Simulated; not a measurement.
# LiH: convergence and level of theory in optics

How far do the settings move the optical read-outs of LiH? The cell comes from an older database entry, whose edges can differ from later determinations, mostly by under a per cent.

Program: an electronic-structure code. Level of theory: DFT, PBE, plane-wave PAW, default files, scalar-relativistic, independent-particle optical response without local fields. Results are calculated unless marked as measured.

Report form: the programs' logs are mostly left out.

The database entry behind the starting cell differs from later determinations by our own check (the deuteride, about 0.2 % short), so it need not match the best structure at ambient conditions.

### 1. Set-up

The structure is cubic, space group Fm-3m (No. 225). The conventional cell has a = 4.074 Å, b = 4.074 Å, c = 4.074 Å, α = 90.00°, β = 90.00°, γ = 90.00°. Nearest to Li lie 6 H at 2.04 Å. H has 6 Li at 2.04 Å nearest. Farther neighbours are not listed.

As a file:

```cif
data_structure
_symmetry_space_group_name_H-M 'Fm-3m'
_symmetry_Int_Tables_number 225
_cell_length_a 4.0735
_cell_length_b 4.0735
_cell_length_c 4.0735
_cell_angle_alpha 90.000
_cell_angle_beta 90.000
_cell_angle_gamma 90.000
_cell_volume 67.59
loop_
_atom_site_label
_atom_site_type_symbol
_atom_site_symmetry_multiplicity
_atom_site_Wyckoff_symbol
_atom_site_fract_x
_atom_site_fract_y
_atom_site_fract_z
_atom_site_occupancy
Li1 Li 4 a 0.00000 0.00000 0.00000 1
H1 H 4 b 0.50000 0.00000 0.00000 1
```

### 2. Spectrum

With the density converged, the vertical transitions are summed over the zone.

File input.yaml:

```yaml
crystal:
  lattice:
    - [0.0, 2.03675, 2.03675]
    - [2.03675, 0.0, 2.03675]
    - [2.03675, 2.03675, 0.0]
  atoms:
    - { symbol: Li, position: [0.0, 0.0, 0.0] }
    - { symbol: H, position: [0.5, 0.5, 0.5] }
kpoints:
  mp_grid: { grid: [9, 9, 9] }
scf:
  occupations: { method: fixed }
hamiltonian:
  xc: pbe
  pseudopotentials: { kind: paw }
output:
  optics:
    e_range: [0, 22]
    de: 0.05
    sigma: 0.1
    nscf_kmesh: { grid: [16, 16, 16] }
    bands: { spectra_wanted_up_to: 22 }
```

The run is started by

```bash
$ dft run input.yaml --threads 4 --pin off --max-ram 8192MiB --backend cpu --events-out ev --progress --plain --runs-dir out
```

Wall time 1.8 s (4 threads of Intel Xeon Platinum 8375C at 2.90GHz (Ice Lake), shared host); peak memory 0.59 GiB.

This step gave:

| Item | Value |
| --- | --- |
| electronic dielectric constant ε∞, mean over x, y and z (by symmetry where fewer were run) | 4.349 |
| absorption onset, first axis (α over 10⁴ cm⁻¹, or the direct gap if that lies higher) | 3.020 eV |
| main peak of Im epsilon, first axis | 7.151 eV |
| centre of weight of the strongest loss peak in the window | 14.89 eV |
| photocurrent from vertical transitions in a film 500 nm thick on a perfect mirror (two passes), AM1.5G, no front reflection, all carriers collected | 1.756 mA/cm² |
| least direct gap on the mesh | 3.020 eV |
| bands summed | 12 |
| spectra valid up to | 30.95 eV |
| program's estimate of the k-sum error in Im epsilon | 0.08 % |
| electrons in the f-sum | 2.810 |

The Im ε, any direction by photon energy; read off at these points:

photon energy (eV), Im ε, any direction and a bar:
```
      2.0       0.00 
      3.0       0.58 ###
      4.0       4.12 ##################
      5.0       4.06 ##################
      6.0       5.12 ######################
      7.0       6.78 #############################
      7.2       6.91 ##############################
      8.0       3.98 #################
      9.0       2.06 #########
     10.0       1.20 #####
     11.0       1.03 ####
     12.0       0.98 ####
     13.0       0.65 ###
     14.0       0.44 ##
     15.0       0.30 #
     16.0       0.21 #
     17.0       0.18 #
     18.0       0.15 #
     19.0       0.11 
     20.0       0.08 
     21.0       0.06 
     22.0       0.07
```

The Im ε, any direction has its highest peak at 7.15 eV. 

### 3. Sum at the mesh points, 15×15×15

How good is the plain sum over mesh points?

Changes to input.yaml since step 2:

```diff
@@ -20,3 +20,4 @@
     sigma: 0.1
-    nscf_kmesh: { grid: [16, 16, 16] }
+    nscf_kmesh: { grid: [15, 15, 15] }
+    kdotp_interpolation: "off"
     bands: { spectra_wanted_up_to: 22 }
```

It took 1.1 s on 4 threads; peak memory 0.33 GiB.

Numbers from this step:

| Quantity | Value |
| --- | --- |
| electronic dielectric constant ε∞, mean over x, y and z (by symmetry where fewer were run) | 4.350 |
| centre of weight of the strongest loss peak in the window | 15.6 eV |
| least direct gap on the mesh | 3.119 eV |
| spectra valid up to | 31.43 eV |

The sum runs over mesh points 0.18 Å⁻¹ apart with no interpolation, so peaks are partly noise of the mesh and static values carry its error.

The Im ε has structure finer than the step of the table below, so its rows give means over 0.5 eV, whole bins alone (the curve runs from 0 to 22 eV). Peaks (eV: height): base run 7.15: 6.95; sum at the mesh points, 15×15×15 4.35: 6.59, 4.95: 6.76, 5.20: 7.65, 6.10: 8.37, 6.40: 9.84, 7.20: 8.75, 8.05: 6.97.

The runs together. Im ε against photon energy; means over each step:

```
photon energy (eV)  base run  sum at the mesh points, 15×15×15
               2.5         0                                 0
               3.0      1.05                              1.30
               3.5      3.72                              3.55
               4.0      4.11                              4.18
               4.5      4.08                              2.91
               5.0      4.07                              5.81
               5.5      4.42                              3.38
               6.0      5.12                              5.31
               6.5      5.96                              6.11
               7.0      6.74                              7.23
               7.5      5.14                              4.13
               8.0      3.92                              4.81
               8.5      2.83                              2.42
               9.0      2.07                              1.87
               9.5      1.56                              1.99
              10.0      1.20                             0.958
              10.5     0.986                             0.806
              11.0      1.03                              1.34
              11.5      1.08                             0.979
              12.0     0.983                              1.03
              12.5     0.795                             0.637
              13.0     0.648                             0.797
              13.5     0.532                             0.528
              14.0     0.439                             0.374
              14.5     0.364                             0.386
              15.0     0.303                             0.301
              15.5     0.254                             0.273
              16.0     0.215                             0.210
              16.5     0.192                             0.177
              17.0     0.177                             0.207
              17.5     0.166                             0.148
              18.0     0.148                             0.155
              18.5     0.125                             0.113
              19.0     0.106                             0.126
              19.5    0.0916                            0.0737
              20.0    0.0800                            0.0830
              20.5    0.0708                            0.0681
              21.0    0.0653                            0.0784
              21.5    0.0694                            0.0540
```

ε∞ stays at 4.35, the least direct gap goes from 3.02 to 3.12 eV and the centre of weight of the strongest loss peak goes from 14.9 to 15.6 eV, in 58 % of the base run's time.

### 4. Norm-conserving files

The geometry of step 2 again, with the potentials and the cutoff changed.

Another family of potentials for the same physics.

This step: DFT, PBE, plane waves, norm-conserving files, scalar-relativistic, independent-particle optical response without local fields.

input.yaml, the sections that differ from step 3:

```yaml
hamiltonian:
  xc: pbe
  pseudopotentials: { kind: nc }
output:
  optics:
    e_range: [0, 22]
    de: 0.05
    sigma: 0.1
    nscf_kmesh: { grid: [16, 16, 16] }
    bands: { spectra_wanted_up_to: 22 }
# crystal, kpoints, scf: as in step 3
```

The cutoff isn't typed and follows the default for these files.

Run time: 2.2 s. Hardware: 4 threads; peak memory 0.6 GiB.

Numbers from this step:

```
electronic dielectric constant ε∞, mean over x, y and z (by symmetry where fewer were run)                                                          : 4.353
absorption onset, first axis (α over 10⁴ cm⁻¹, or the direct gap if that lies higher)                                                               : 3.019 eV
main peak of Im epsilon, first axis                                                                                                                 : 7.149 eV
centre of weight of the strongest loss peak in the window                                                                                           : 14.89 eV
photocurrent from vertical transitions in a film 500 nm thick on a perfect mirror (two passes), AM1.5G, no front reflection, all carriers collected : 1.760 mA/cm²
least direct gap on the mesh                                                                                                                        : 3.019 eV
spectra valid up to                                                                                                                                 : 30.96 eV
electrons in the f-sum                                                                                                                              : 2.849
```

The runs together. Table of Im ε by photon energy; read off at these points:

```
photon energy (eV)  base run  norm-conserving files
               2.0         0                      0
               3.0     0.582                  0.590
               4.0      4.12                   4.13
               5.0      4.06                   4.06
               6.0      5.12                   5.12
               7.0      6.78                   6.79
               7.2      6.91                   6.92
               8.0      3.98                   3.98
               9.0      2.06                   2.06
              10.0      1.20                   1.20
              11.0      1.03                   1.03
              12.0     0.981                  0.982
              13.0     0.647                  0.647
              14.0     0.438                  0.439
              15.0     0.303                  0.303
              16.0     0.214                  0.215
              17.0     0.177                  0.177
              18.0     0.148                  0.149
              19.0     0.106                  0.106
              20.0    0.0799                 0.0804
              21.0    0.0640                 0.0644
              22.0    0.0735                 0.0738
```

ε∞ stays at 4.35, the least direct gap stays at 3.02 eV, the onset stays at 3.02 eV and the main peak stays at 7.15 eV, at about the same cost.

### 5. Runs side by side

Times are for 4 threads of Intel Xeon Platinum 8375C at 2.90GHz (Ice Lake), shared host. Results by setting:

```
no.                                                 run  centre of weight of the strongest loss peak in the window (eV)  least direct gap on the mesh (eV)  electronic dielectric constant ε∞, mean over x, y and z (by symmetry where fewer were run)   time  memory (GiB)
  1                                            spectrum                                                           14.89                              3.020                                                                                       4.349  1.8 s          0.59
  2  sum at the mesh points, 15×15×15 (k not converged)                                                            15.6                              3.119                                                                                       4.350  1.1 s          0.33
  3                               norm-conserving files                                                           14.89                              3.019                                                                                       4.353  2.2 s          0.60
```

### 6. What came out

```json
{
 "electronic dielectric constant ε∞, mean over x, y and z (by symmetry where fewer were run) (independent particles)": "4.35",
 "absorption onset, first axis (α over 10⁴ cm⁻¹, or the direct gap if that lies higher)": "3.02 eV",
 "main peak of Im epsilon, first axis": "7.15 eV",
 "centre of weight of the strongest loss peak in the window, first axis": "14.9 eV",
 "photocurrent from vertical transitions in a film 500 nm thick on a perfect mirror (two passes), AM1.5G, no front reflection, all carriers collected": "1.76 mA/cm²"
}
```

**Reading.** ε∞ changes by under 1 % in “norm-conserving files” and “sum at the mesh points, 15×15×15”. Lines 0.1 eV wide carry a tail of absorption under the direct gap, past the threshold already at 2.94 eV. Excitons and phonon-assisted transitions are missing, and so are local fields; PBE gaps are as a rule too small, which pulls the onset down and ε∞ up. In the base run ε includes the program's bounded estimate of what the bands above those summed add.

[Logs are printed without paths, hosts, clocks, repeated set-up lines and the standing remarks that a program may print on its own settings, such as how far it seeks lower states.]

[Hosts, paths, dates, database ids (printed as entryN), source tags and the programs' standing remarks are cut or masked in the printed files.]
